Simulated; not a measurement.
# Charge state +1 of H_i (antibonding, by N) in Ca3Al2N4 (C2/c)

One charge state (+1) of a hydrogen interstitial in Ca3Al2N4 (C2/c), run in a cell of 72 host atoms with 1 H put in.

Calculated with an electronic-structure code; plane-wave PAW DFT, PBEsol and LDA; relaxation and single points of a defect supercell at fixed charge in a uniform background.

### 1. The structure

The cell holds 73 atoms: 24 Ca, 16 Al, 32 N and 1 H. Cell: a = 9.866 Å, b = 11.675 Å, c = 13.328 Å, α = 45.9°, β = 60.2°, γ = 75.9°. It derives from Ca3Al2N4 (space group C2/c). Nearest the centre at fractional (0.416, 0.600, 0.370): H73 at 0.00 Å, N41 at 1.01 Å, Ca21 at 1.66 Å, Ca13 at 2.13 Å, Al25 at 2.33 Å, Ca3 at 2.66 Å, N69 at 2.67 Å, Al31 at 2.94 Å. The cell carries charge +1.

As a file:

```xyz
73
Lattice="-0.1958 8.2069 5.4728 10.3059 0.0000 5.4863 10.5017 8.2069 0.0135" Properties=species:S:1:pos:R:3 pbc="T T T"
Ca    3.9488    2.9756    2.4898
Ca    9.1997    7.0790    2.4966
Ca    9.0039    7.0790    7.9693
Ca   14.2548   11.1825    7.9761
Ca    6.3571    5.2313    2.9965
Ca   11.6080    9.3348    3.0033
Ca   11.4122    9.3348    8.4760
Ca   16.6630   13.4382    8.4828
Ca   10.2570    3.2707    6.8545
Ca   15.5079    7.3741    6.8612
Ca    5.0061    7.3741    6.8477
Ca   10.2570   11.4776    6.8545
Ca   10.3549    4.9362    4.1181
Ca   15.6057    9.0397    4.1249
Ca    5.1040    9.0397    4.1113
Ca   10.3549   13.1431    4.1181
Ca    9.1018    1.1279    5.2329
Ca   14.3527    5.2313    5.2397
Ca    3.8510    5.2313    5.2262
Ca    9.1018    9.3348    5.2329
Ca   11.5101    7.0790    5.7397
Ca   16.7609   11.1825    5.7464
Ca    6.2592   11.1825    5.7329
Ca   11.5101   15.2860    5.7397
Al    8.1431    5.0799    5.9728
Al   13.3940    9.1833    5.9795
Al    2.8923    9.1833    5.9660
Al    8.1431   13.2868    5.9728
Al   12.4688    3.1270    4.9998
Al   17.7196    7.2305    5.0066
Al    7.2179    7.2305    4.9931
Al   12.4688   11.3339    4.9998
Al   12.3709    5.0799    7.7362
Al   17.6218    9.1833    7.7430
Al    7.1200    9.1833    7.7294
Al   12.3709   13.2868    7.7362
Al    8.2410    3.1270    3.2364
Al   13.4919    7.2305    3.2431
Al    2.9901    7.2305    3.2296
Al    8.2410   11.3339    3.2364
N     9.0375    6.7305    5.3780
N    14.2883   10.8339    5.3847
N     3.7866   10.8339    5.3712
N     9.0375   14.9374    5.3780
N     8.6196    3.4871    5.0544
N    13.8705    7.5906    5.0612
N     3.3687    7.5906    5.0477
N     8.6196   11.6940    5.0544
N     6.4215    2.6270    2.8515
N    11.6723    6.7305    2.8582
N    11.4765    6.7305    8.3310
N    16.7274   10.8339    8.3378
N     8.7175    4.7198    2.3181
N    13.9683    8.8233    2.3248
N    13.7726    8.8233    7.7976
N    19.0234   12.9267    7.8044
N     3.8845    5.5799    2.6348
N     9.1353    9.6834    2.6416
N     8.9396    9.6834    8.1143
N    14.1904   13.7868    8.1211
N     1.5885    3.4871    3.1682
N     6.8393    7.5906    3.1750
N     6.6435    7.5906    8.6477
N    11.8944   11.6940    8.6545
N    11.5744    1.4765    5.5946
N    16.8253    5.5799    5.6014
N     6.3236    5.5799    5.5878
N    11.5744    9.6834    5.5946
N    11.9923    4.7198    5.9181
N    17.2432    8.8233    5.9249
N     6.7414    8.8233    5.9114
N    11.9923   12.9267    5.9181
H     9.9864    6.4476    5.5756
```

The host's dielectric constants go in as inputs: principal values (5.47, 5.64, 5.68) for the electrons alone, principal values (16.13, 16.35, 22.68) with the ions, computed on the host (DFPT, PBEsol).

The cell's shortest repeat is 9.9 Å.

### 2. Relaxing the atoms, PBEsol

Each atom starts 0.05 Å or so off its site in a random direction. Forces are taken at one point at (¼, ¼, ¼). The cell holds 1 electron fewer than the neutral one, with a uniform background that keeps it neutral on the whole.

qp1.relax/input.yaml reads:

```yaml
crystal:
  lattice:
    - [-0.19577325, 8.20690592, 5.47275331]
    - [10.30594619, 0.0, 5.48629118]
    - [10.50171944, 8.20690592, 0.01353787]
  atoms:
    - { symbol: Ca, position: [0.21604011, 0.2379503, 0.1465317] }
    - { symbol: Ca, position: [0.21604011, 0.2379503, 0.6465317] }
    - { symbol: Ca, position: [0.71604011, 0.7379503, 0.1465317] }
    - { symbol: Ca, position: [0.71604011, 0.7379503, 0.6465317] }
    - { symbol: Ca, position: [0.28395989, 0.2620497, 0.3534683] }
    - { symbol: Ca, position: [0.28395989, 0.2620497, 0.8534683] }
    - { symbol: Ca, position: [0.78395989, 0.7620497, 0.3534683] }
    - { symbol: Ca, position: [0.78395989, 0.7620497, 0.8534683] }
    - { symbol: Ca, position: [0.32426294, 0.92573706, 0.07426294] }
    - { symbol: Ca, position: [0.32426294, 0.92573706, 0.57426294] }
    - { symbol: Ca, position: [0.82426294, 0.42573706, 0.07426294] }
    - { symbol: Ca, position: [0.82426294, 0.42573706, 0.57426294] }
    - { symbol: Ca, position: [0.17573706, 0.57426294, 0.42573706] }
    - { symbol: Ca, position: [0.17573706, 0.57426294, 0.92573706] }
    - { symbol: Ca, position: [0.67573706, 0.07426294, 0.42573706] }
    - { symbol: Ca, position: [0.67573706, 0.07426294, 0.92573706] }
    - { symbol: Ca, position: [0.1034683, 0.8505221, 0.03395989] }
    - { symbol: Ca, position: [0.1034683, 0.8505221, 0.53395989] }
    - { symbol: Ca, position: [0.6034683, 0.3505221, 0.03395989] }
    - { symbol: Ca, position: [0.6034683, 0.3505221, 0.53395989] }
    - { symbol: Ca, position: [0.3965317, 0.6494779, 0.46604011] }
    - { symbol: Ca, position: [0.3965317, 0.6494779, 0.96604011] }
    - { symbol: Ca, position: [0.8965317, 0.1494779, 0.46604011] }
    - { symbol: Ca, position: [0.8965317, 0.1494779, 0.96604011] }
    - { symbol: Al, position: [0.45632748, 0.63306623, 0.16264998] }
    - { symbol: Al, position: [0.45632748, 0.63306623, 0.66264998] }
    - { symbol: Al, position: [0.95632748, 0.13306623, 0.16264998] }
    - { symbol: Al, position: [0.95632748, 0.13306623, 0.66264998] }
    - { symbol: Al, position: [0.04367252, 0.86693377, 0.33735002] }
    - { symbol: Al, position: [0.04367252, 0.86693377, 0.83735002] }
    - { symbol: Al, position: [0.54367252, 0.36693377, 0.33735002] }
    - { symbol: Al, position: [0.54367252, 0.36693377, 0.83735002] }
    - { symbol: Al, position: [0.41264998, 0.99795631, 0.20632748] }
    - { symbol: Al, position: [0.41264998, 0.99795631, 0.70632748] }
    - { symbol: Al, position: [0.91264998, 0.49795631, 0.20632748] }
    - { symbol: Al, position: [0.91264998, 0.49795631, 0.70632748] }
    - { symbol: Al, position: [0.08735002, 0.50204369, 0.29367252] }
    - { symbol: Al, position: [0.08735002, 0.50204369, 0.79367252] }
    - { symbol: Al, position: [0.58735002, 0.00204369, 0.29367252] }
    - { symbol: Al, position: [0.58735002, 0.00204369, 0.79367252] }
    - { symbol: "N", position: [0.46087693, 0.51962889, 0.35921945] }
    - { symbol: "N", position: [0.46087693, 0.51962889, 0.85921945] }
    - { symbol: "N", position: [0.96087693, 0.01962889, 0.35921945] }
    - { symbol: "N", position: [0.96087693, 0.01962889, 0.85921945] }
    - { symbol: "N", position: [0.25421628, 0.66727585, 0.17068213] }
    - { symbol: "N", position: [0.25421628, 0.66727585, 0.67068213] }
    - { symbol: "N", position: [0.75421628, 0.16727585, 0.17068213] }
    - { symbol: "N", position: [0.75421628, 0.16727585, 0.67068213] }
    - { symbol: "N", position: [0.10921945, 0.41027473, 0.21087693] }
    - { symbol: "N", position: [0.10921945, 0.41027473, 0.71087693] }
    - { symbol: "N", position: [0.60921945, 0.91027473, 0.21087693] }
    - { symbol: "N", position: [0.60921945, 0.91027473, 0.71087693] }
    - { symbol: "N", position: [0.07931787, 0.34217425, 0.49578372] }
    - { symbol: "N", position: [0.07931787, 0.34217425, 0.99578372] }
    - { symbol: "N", position: [0.57931787, 0.84217425, 0.49578372] }
    - { symbol: "N", position: [0.57931787, 0.84217425, 0.99578372] }
    - { symbol: "N", position: [0.39078055, 0.08972527, 0.28912307] }
    - { symbol: "N", position: [0.39078055, 0.08972527, 0.78912307] }
    - { symbol: "N", position: [0.89078055, 0.58972527, 0.28912307] }
    - { symbol: "N", position: [0.89078055, 0.58972527, 0.78912307] }
    - { symbol: "N", position: [0.42068213, 0.15782575, 0.00421628] }
    - { symbol: "N", position: [0.42068213, 0.15782575, 0.50421628] }
    - { symbol: "N", position: [0.92068213, 0.65782575, 0.00421628] }
    - { symbol: "N", position: [0.92068213, 0.65782575, 0.50421628] }
    - { symbol: "N", position: [0.03912307, 0.98037111, 0.14078055] }
    - { symbol: "N", position: [0.03912307, 0.98037111, 0.64078055] }
    - { symbol: "N", position: [0.53912307, 0.48037111, 0.14078055] }
    - { symbol: "N", position: [0.53912307, 0.48037111, 0.64078055] }
    - { symbol: "N", position: [0.24578372, 0.83272415, 0.32931787] }
    - { symbol: "N", position: [0.24578372, 0.83272415, 0.82931787] }
    - { symbol: "N", position: [0.74578372, 0.33272415, 0.32931787] }
    - { symbol: "N", position: [0.74578372, 0.33272415, 0.82931787] }
  supercell: [1, 1, 1]
  defects:
    - { interstitial: { symbol: H, position: [0.416075, 0.600323, 0.369555] } }
total_charge: 1
basis:
  ecutwfc: 420
  xc_grid: 2
hamiltonian:
  xc: pbesol
  pseudopotentials: { kind: paw, paw: { folder: soft_1 }, xc_functional: pbe }
kpoints:
  mp_grid: { grid: [1, 1, 1], shift: [0.25, 0.25, 0.25] }
scf:
  occupations: { method: fixed }
  max_iter: 100
output:
  forces: true
  charged_corrections:
    epsilon: [[5.63, 0.0, 0.04], [0.0, 5.68, 0.0], [0.04, 0.0, 5.48]]
    static_epsilon: [[16.38, 0.0, -0.46], [0.0, 16.13, 0.0], [-0.46, 0.0, 22.65]]
relax:
  f_tol: 0.02
  max_steps: 80
  random_displacement: { amplitude: 0.05, seed: 8479 }
checkpoint:
  write: "../qp1.relax.run"
  compress: false
  write_wavefunctions: true
  write_every: 100000
```

On the command line:

```
$ dft run input.yaml --threads 4 --pin off --max-ram 7536MiB --backend cpu --events-out ev --progress --plain --runs-dir out
```

Numbers of over 12 decimals in the logs are rounded to 6 here.

Output:

```text
[... repeated set-up lines and file paths are left out, and long positions are rounded to six places ...]
Engine: dft, aarch64-unknown-linux-gnu
Pseudopotentials: kind: paw
Pseudopotential: Ca, paw, valence charge 10, recommended cutoff 420 eV (normal), soft_1/Ca.paw
Pseudopotential: Al, paw, valence charge 3, recommended cutoff 420 eV (normal), soft_1/Al.paw
Pseudopotential: N, paw, valence charge 5, recommended cutoff 420 eV (normal), soft_1/N.paw
Pseudopotential: H, paw, valence charge 1, recommended cutoff 420 eV (normal), soft_1/H.paw
Functional definition: PBEsol
  exchange = pbesol_x
  correlation = pbesol_c
Crystal: 73 atoms, lattice volume = 943.400 Å³
Basis set: ecut = 420 eV, 18479 PW (Γ), exchange–correlation on 144×160×180 points (8 copies of the dense FFT grid, shifted against one another)
Bands: 297, of which v1, the nominal top of the filled ones, is band 224 counted from 1 (223 counted from 0)
Symmetry: 1 space group operations
k-points: 1
Non-local potential: Ca, projectors of the file, l = 0: 3, l = 1: 2, l = 2: 2
Non-local potential: Al, projectors of the file, l = 0: 2, l = 1: 2, l = 2: 1
Non-local potential: N, projectors of the file, l = 0: 2, l = 1: 2, l = 2: 1
Non-local potential: H, projectors of the file, l = 0: 2, l = 1: 1
PAW form: soft (Blöchl's): semilocal exchange-correlation on the pseudo side does not see the compensation charge
PAW frozen core: Ca, regenerated for the run's functional, and the local potential with it (the file was generated under x = pbe(κ = 0.804, μ = 0.219515), c = pbe(β = 0.066725))
PAW frozen core: Al, regenerated for the run's functional, and the local potential with it (the file was generated under x = pbe(κ = 0.804, μ = 0.219515), c = pbe(β = 0.066725))
PAW frozen core: N, regenerated for the run's functional, and the local potential with it (the file was generated under x = pbe(κ = 0.804, μ = 0.219515), c = pbe(β = 0.066725))
PAW one-centre angular grid: Ca, 110 points (default); XC on 64 Gauss nodes
PAW one-centre angular grid: Al, 110 points (default); XC on 64 Gauss nodes
PAW one-centre angular grid: N, 110 points (default); XC on 64 Gauss nodes
PAW one-centre angular grid: H, 110 points (default); XC on 64 Gauss nodes
Initial density: superposition of atomic densities (chi_scale 0.1, normalization cell, long waves kept (reshape's long-wave potential 0.11 eV rms))
Initial wavefunctions: pseudopotential atomic-orbital guess
Functional: x = pbesol(κ = 0.804, μ = 0.123457), c = pbesol(β = 0.046)
SCF iter   1: F=—  HF=-63683.535852 eV  |F-HF|=—  |Δ(HF+E_count)|=         —  Δρ=6.11e-2  dr2=5.64e1  ethr=3.10e-3  ⟨swp⟩=6.0  Hψ=844  notcnv=0  defer=69
preconditioner: auto → Resta (q_TF=auto, 2.410 Å⁻¹)  ε∞=3.4  [insulator: Δε(μ)=2.542 eV  Ē_g=15.485 eV  n_scr=222 (ndim 8)  ℏωp=24.2 eV  f_vac=0.000  ε∞_Penn≈3.4]
SCF iter   2: F=—  HF=-63667.162463 eV  |F-HF|=—  |Δ(HF+E_count)|=    1.64e1  Δρ=3.20e-2  dr2=1.15e1  ethr=3.10e-3  ⟨swp⟩=3.0  Hψ=512  notcnv=0  defer=71
SCF iter   3: F=—  HF=-63663.962743 eV  |F-HF|=—  |Δ(HF+E_count)|=    3.20e0  Δρ=1.35e-2  dr2=2.15e0  ethr=2.57e-3  ⟨swp⟩=3.0  Hψ=438  notcnv=0  defer=71
SCF iter   4: F=—  HF=-63663.591541 eV  |F-HF|=—  |Δ(HF+E_count)|=   3.71e-1  Δρ=5.06e-3  dr2=2.04e-1  ethr=4.80e-4  ⟨swp⟩=3.0  Hψ=360  notcnv=0  defer=71
SCF iter   5: F=—  HF=-63663.583550 eV  |F-HF|=—  |Δ(HF+E_count)|=   7.99e-3  Δρ=1.45e-3  dr2=1.97e-2  ethr=4.55e-5  ⟨swp⟩=2.0  Hψ=386  notcnv=0  defer=71
SCF iter   6: F=—  HF=-63663.583778 eV  |F-HF|=—  |Δ(HF+E_count)|=   2.28e-4  Δρ=5.81e-4  dr2=3.68e-3  ethr=4.40e-6  ⟨swp⟩=2.0  Hψ=357  notcnv=0  defer=71
SCF iter   7: F=—  HF=-63663.584006 eV  |F-HF|=—  |Δ(HF+E_count)|=   2.27e-4  Δρ=1.53e-4  dr2=2.39e-4  ethr=8.22e-7  ⟨swp⟩=2.0  Hψ=381  notcnv=0  defer=71
SCF iter   8: F=—  HF=-63663.584106 eV  |F-HF|=—  |Δ(HF+E_count)|=   1.01e-4  Δρ=5.85e-5  dr2=3.59e-5  ethr=5.33e-8  ⟨swp⟩=2.0  Hψ=335  notcnv=0  defer=71
SCF iter   9: F=-63663.584104 eV  HF=-63663.584107 eV  |F-HF|=2.89e-6  |Δ(HF+E_count)|=   6.60e-7  Δρ=2.33e-5  dr2=5.34e-6  ethr=2.23e-9  ⟨swp⟩=4.0  Hψ=844  notcnv=0
SCF 1 converged in 9 iterations: F = -63663.584104 eV  dr2 = 5.34e-6
  greatest PAW one-centre occupation: 0.995 electrons in one spin orbital (limit 2), on the Ca atom at site 14 (counted from 0), in its partial waves of l = 0
relax step   1: F+E_penalty+E_count = -63663.58410405 eV  Δ(F+E_penalty+E_count) = +0.000e0 eV  max|allowed force component| = 4.341e0 eV/Å  Δτ_max = 0.0000 Å  (9 SCF iters, dr2 threshold 1.00e-5 eV, accepted)
[... the SCF cycles and remarks between the steps are left out from here to the last step ...]
relax step   2: F+E_penalty+E_count = -63665.35002691 eV  Δ(F+E_penalty+E_count) = -1.766e0 eV  max|allowed force component| = 1.009e0 eV/Å  Δτ_max = 0.1949 Å  (6 SCF iters, dr2 threshold 1.00e-4 eV, accepted)
relax step   3: F+E_penalty+E_count = -63665.79815277 eV  Δ(F+E_penalty+E_count) = -4.481e-1 eV  max|allowed force component| = 1.163e0 eV/Å  Δτ_max = 0.2000 Å  (6 SCF iters, dr2 threshold 6.36e-5 eV, accepted)
relax step   4: F+E_penalty+E_count = -63665.95647678 eV  Δ(F+E_penalty+E_count) = -1.583e-1 eV  max|allowed force component| = 3.746e-1 eV/Å  Δτ_max = 0.2000 Å  (5 SCF iters, dr2 threshold 8.45e-5 eV, accepted)
relax step   5: F+E_penalty+E_count = -63666.06261369 eV  Δ(F+E_penalty+E_count) = -1.061e-1 eV  max|allowed force component| = 4.712e-1 eV/Å  Δτ_max = 0.1801 Å  (7 SCF iters, dr2 threshold 1.46e-5 eV, accepted)
relax step   6: F+E_penalty+E_count = -63666.08201248 eV  Δ(F+E_penalty+E_count) = -1.940e-2 eV  max|allowed force component| = 1.301e0 eV/Å  Δτ_max = 0.1932 Å  (6 SCF iters, dr2 threshold 2.30e-5 eV, accepted)
relax step   7: F+E_penalty+E_count = -63666.15925178 eV  Δ(F+E_penalty+E_count) = -7.724e-2 eV  max|allowed force component| = 2.063e-1 eV/Å  Δτ_max = 0.2000 Å  (5 SCF iters, dr2 threshold 1.00e-4 eV, accepted)
relax step   8: F+E_penalty+E_count = -63666.19868286 eV  Δ(F+E_penalty+E_count) = -3.943e-2 eV  max|allowed force component| = 2.095e-1 eV/Å  Δτ_max = 0.2000 Å  (7 SCF iters, dr2 threshold 2.66e-6 eV, accepted)
relax step   9: F+E_penalty+E_count = -63666.21580190 eV  Δ(F+E_penalty+E_count) = -1.712e-2 eV  max|allowed force component| = 6.548e-1 eV/Å  Δτ_max = 0.1952 Å  (7 SCF iters, dr2 threshold 2.74e-6 eV, accepted)
relax step  10: F+E_penalty+E_count = -63666.22335887 eV  Δ(F+E_penalty+E_count) = -7.557e-3 eV  max|allowed force component| = 4.053e-1 eV/Å  Δτ_max = 0.0804 Å  (5 SCF iters, dr2 threshold 1.00e-4 eV, accepted)
relax step  11: F+E_penalty+E_count = -63666.23677916 eV  Δ(F+E_penalty+E_count) = -1.342e-2 eV  max|allowed force component| = 5.919e-2 eV/Å  Δτ_max = 0.0266 Å  (5 SCF iters, dr2 threshold 6.29e-5 eV, accepted)
SCF iter   1: F=—  HF=-63666.238427 eV  |F-HF|=—  |Δ(HF+E_count)|=         —  Δρ=4.54e-4  dr2=1.85e-3  ethr=5.30e-6  ⟨swp⟩=5.0  Hψ=595  notcnv=0  defer=71
SCF iter   2: F=—  HF=-63666.237951 eV  |F-HF|=—  |Δ(HF+E_count)|=   4.76e-4  Δρ=2.24e-4  dr2=3.90e-4  ethr=4.12e-7  ⟨swp⟩=2.0  Hψ=449  notcnv=0  defer=71
SCF iter   3: F=—  HF=-63666.237831 eV  |F-HF|=—  |Δ(HF+E_count)|=   1.20e-4  Δρ=8.38e-5  dr2=7.39e-5  ethr=8.72e-8  ⟨swp⟩=2.0  Hψ=432  notcnv=0  defer=71
SCF iter   4: F=—  HF=-63666.237620 eV  |F-HF|=—  |Δ(HF+E_count)|=   2.11e-4  Δρ=2.18e-5  dr2=4.50e-6  ethr=1.65e-8  ⟨swp⟩=3.0  Hψ=361  notcnv=0  defer=65
SCF iter   5: F=—  HF=-63666.237620 eV  |F-HF|=—  |Δ(HF+E_count)|=   2.99e-7  Δρ=8.22e-6  dr2=5.70e-7  ethr=1.00e-9  ⟨swp⟩=2.0  Hψ=356  notcnv=0  defer=65
SCF iter   6: F=—  HF=-63666.237620 eV  |F-HF|=—  |Δ(HF+E_count)|=   1.58e-8  Δρ=3.55e-6  dr2=1.01e-7  ethr=2.23e-11  ⟨swp⟩=4.0  Hψ=877  notcnv=0
SCF iter   7: F=-63666.237620 eV  HF=-63666.237620 eV  |F-HF|=5.31e-10  |Δ(HF+E_count)|=   7.57e-9  Δρ=7.71e-7  dr2=5.06e-9  ethr=2.23e-11  ⟨swp⟩=4.0  Hψ=654  notcnv=0
SCF 12 converged in 7 iterations: F = -63666.237620 eV  dr2 = 5.06e-9
relax step  12: F+E_penalty+E_count = -63666.23761987 eV  Δ(F+E_penalty+E_count) = -8.407e-4 eV  max|allowed force component| = 1.058e-2 eV/Å  Δτ_max = 0.0091 Å  (7 SCF iters, accepted)
NSCF: frozen V_eff on 1 k-points
the band table was solved once a step of the walk had ended and its energy, with any forces and stress, was formed, with the checks that follow a solve (1365 applications of the Hamiltonian). They found nothing against the state; [...]
SCF converged after 7 iterations
Free energy (F): -63666.237620 eV
Harris-Foulkes:  -63666.237620 eV  (|F-HF|=5.31e-10)
Internal energy: -63666.237620 eV  (E = F + TS)
E sigma→0 (E₀):  -63666.237620 eV
Fermi energy:    8.362030 eV
--- Per-component energies (eV) ---
  E_band       = -2094.410877
  E_kinetic    = 10671.681822
  E_local      = -21009.057551  (includes V_loc(G=0)·N_el)
  E_nonlocal   = 3469.247612
  E_hartree    = 6974.097153
  E_xc         = -5582.551055
  E_vxc        = -6741.315138  (∫ρ·V_xc dr)
  E_paw        = -31493.794496  (= ΣΔE_a)
  E_vpaw       = -2433.188310  (= ΣTr[D̂ρ^β])
  E_aug_tail   = 0.025775  (compensation charges beyond the density's cutoff)
  E_ewald      = -26699.943334
  E_core_change = 4.056454  (= ΣΔE_core)
  E_smearing   = -0.000000  (= −TS)
  E_closure    = 0.000000  (closes the sum)
  E_deformation_potential = 19.013427  (in the stress; not in F)
  Σ components = -63666.237620   (vs F -63666.237620, Δ=0.00e0)
--- Forces (eV/Å), atoms counted from 1 ---
  atom   1  Ca    -0.00698116     0.00199041    -0.00020754
  atom   2  Ca     0.00246340     0.00192887    -0.00873423
  atom   3  Ca     0.00649971     0.00017317     0.00575527
  [... 9 atoms left out ...]
  atom  13  Ca     0.00525314     0.00335286     0.00268300
  [... 6 atoms left out ...]
  atom  20  Ca     0.00163412     0.00349942     0.00002018
  atom  21  Ca     0.00001666     0.00244569     0.00478659
  [... 3 atoms left out ...]
  atom  25  Al     0.00022894     0.00129031     0.00800981
  [... 5 atoms left out ...]
  atom  31  Al     0.00207891    -0.00168422     0.00355621
  [... 9 atoms left out ...]
  atom  41  N     -0.00467740    -0.00608560    -0.00996608
  [... 9 atoms left out ...]
  atom  51  N      0.00255220     0.00428576     0.00143410
  [... 17 atoms left out ...]
  atom  69  N     -0.00048763    -0.00136775    -0.00514607
  [... 3 atoms left out ...]
  atom  73  H     -0.00499956     0.00202912     0.00212790
  max |Σ_I F_I| component: 1.52e-5 eV/Å
--- Charged-cell corrections in eV (Makov–Payne, q = +1.000 e, ε = [[16.380, 0.000, -0.460], [0.000, 16.130, 0.000], [-0.460, 0.000, 22.650]]) ---
  F (periodic)     = -63666.237620  (uncorrected; the corrections below are reported, never added to it)
  E_corr1          = +0.114574  (monopole, q²α_M/2ε̄L, of the cell on which ε is isotropic)
  F Makov-Payne    = -63666.123046  (F + E_corr1; no measured alignment; for a localised charge, not one spread in a band: unchecked)
  no potential alignment in this run, which stands beside a crystal: run the host's input off dft write-host-input, and read the two finished runs by dft place-levels (neither reads a slab, a wire or a sheet, whose cell leaves a vacuum)
--- Band table (eV) ---
  k-point 0: bands = ["-30.4628", "-30.4433", "-30.4297", "-30.3501", [... 289 left out ...] "14.9305", "14.9607", "15.0033", "15.0274"]
--- Relaxed structure (12 steps of the walk, 12 accepted, 0 SCFs on fresh bases) ---
  F+E_penalty+E_count = -63666.23761987 eV   max|allowed force component| = 1.058e-2 eV/Å
  atoms:
    - { symbol: Ca, position: [0.214251, 0.238274, 0.146755] }
    - { symbol: Ca, position: [0.210158, 0.234581, 0.651029] }
    - { symbol: Ca, position: [0.748763, 0.772699, 0.112207] }
    [... 9 atoms left out ...]
    - { symbol: Ca, position: [0.169751, 0.576029, 0.426319] }
    [... 6 atoms left out ...]
    - { symbol: Ca, position: [0.598837, 0.336291, 0.547334] }
    - { symbol: Ca, position: [0.385227, 0.652704, 0.475360] }
    [... 3 atoms left out ...]
    - { symbol: Al, position: [0.457452, 0.635972, 0.155673] }
    [... 5 atoms left out ...]
    - { symbol: Al, position: [0.543230, 0.360005, 0.337020] }
    [... 9 atoms left out ...]
    - { symbol: N, position: [0.446836, 0.509897, 0.366333] }
    [... 9 atoms left out ...]
    - { symbol: N, position: [0.609868, 0.913051, 0.208249] }
    [... 17 atoms left out ...]
    - { symbol: N, position: [0.244105, 0.832835, 0.330402] }
    [... 3 atoms left out ...]
    - { symbol: H, position: [0.537597, 0.570080, 0.340083] }
```

Run time: 1.9 min. Hardware: 4 threads of Arm Neoverse V2, shared host; peak memory 1.9 GiB.

(Continued in part 2 of 2.)

[Logs are printed without paths, hosts, clocks, repeated set-up lines and the standing remarks that a program may print on its own settings, such as how far it seeks lower states.]

[Hosts, paths, dates, database ids (printed as entryN), source tags and the programs' standing remarks are cut or masked in the printed files.]

[A defect's name tells the site on which it was built; relaxed atoms can leave that site.]

[For some hosts the program warned that the k-mesh of the response run may be too coarse for force constants and the static dielectric constant; such warnings are not shown here.]
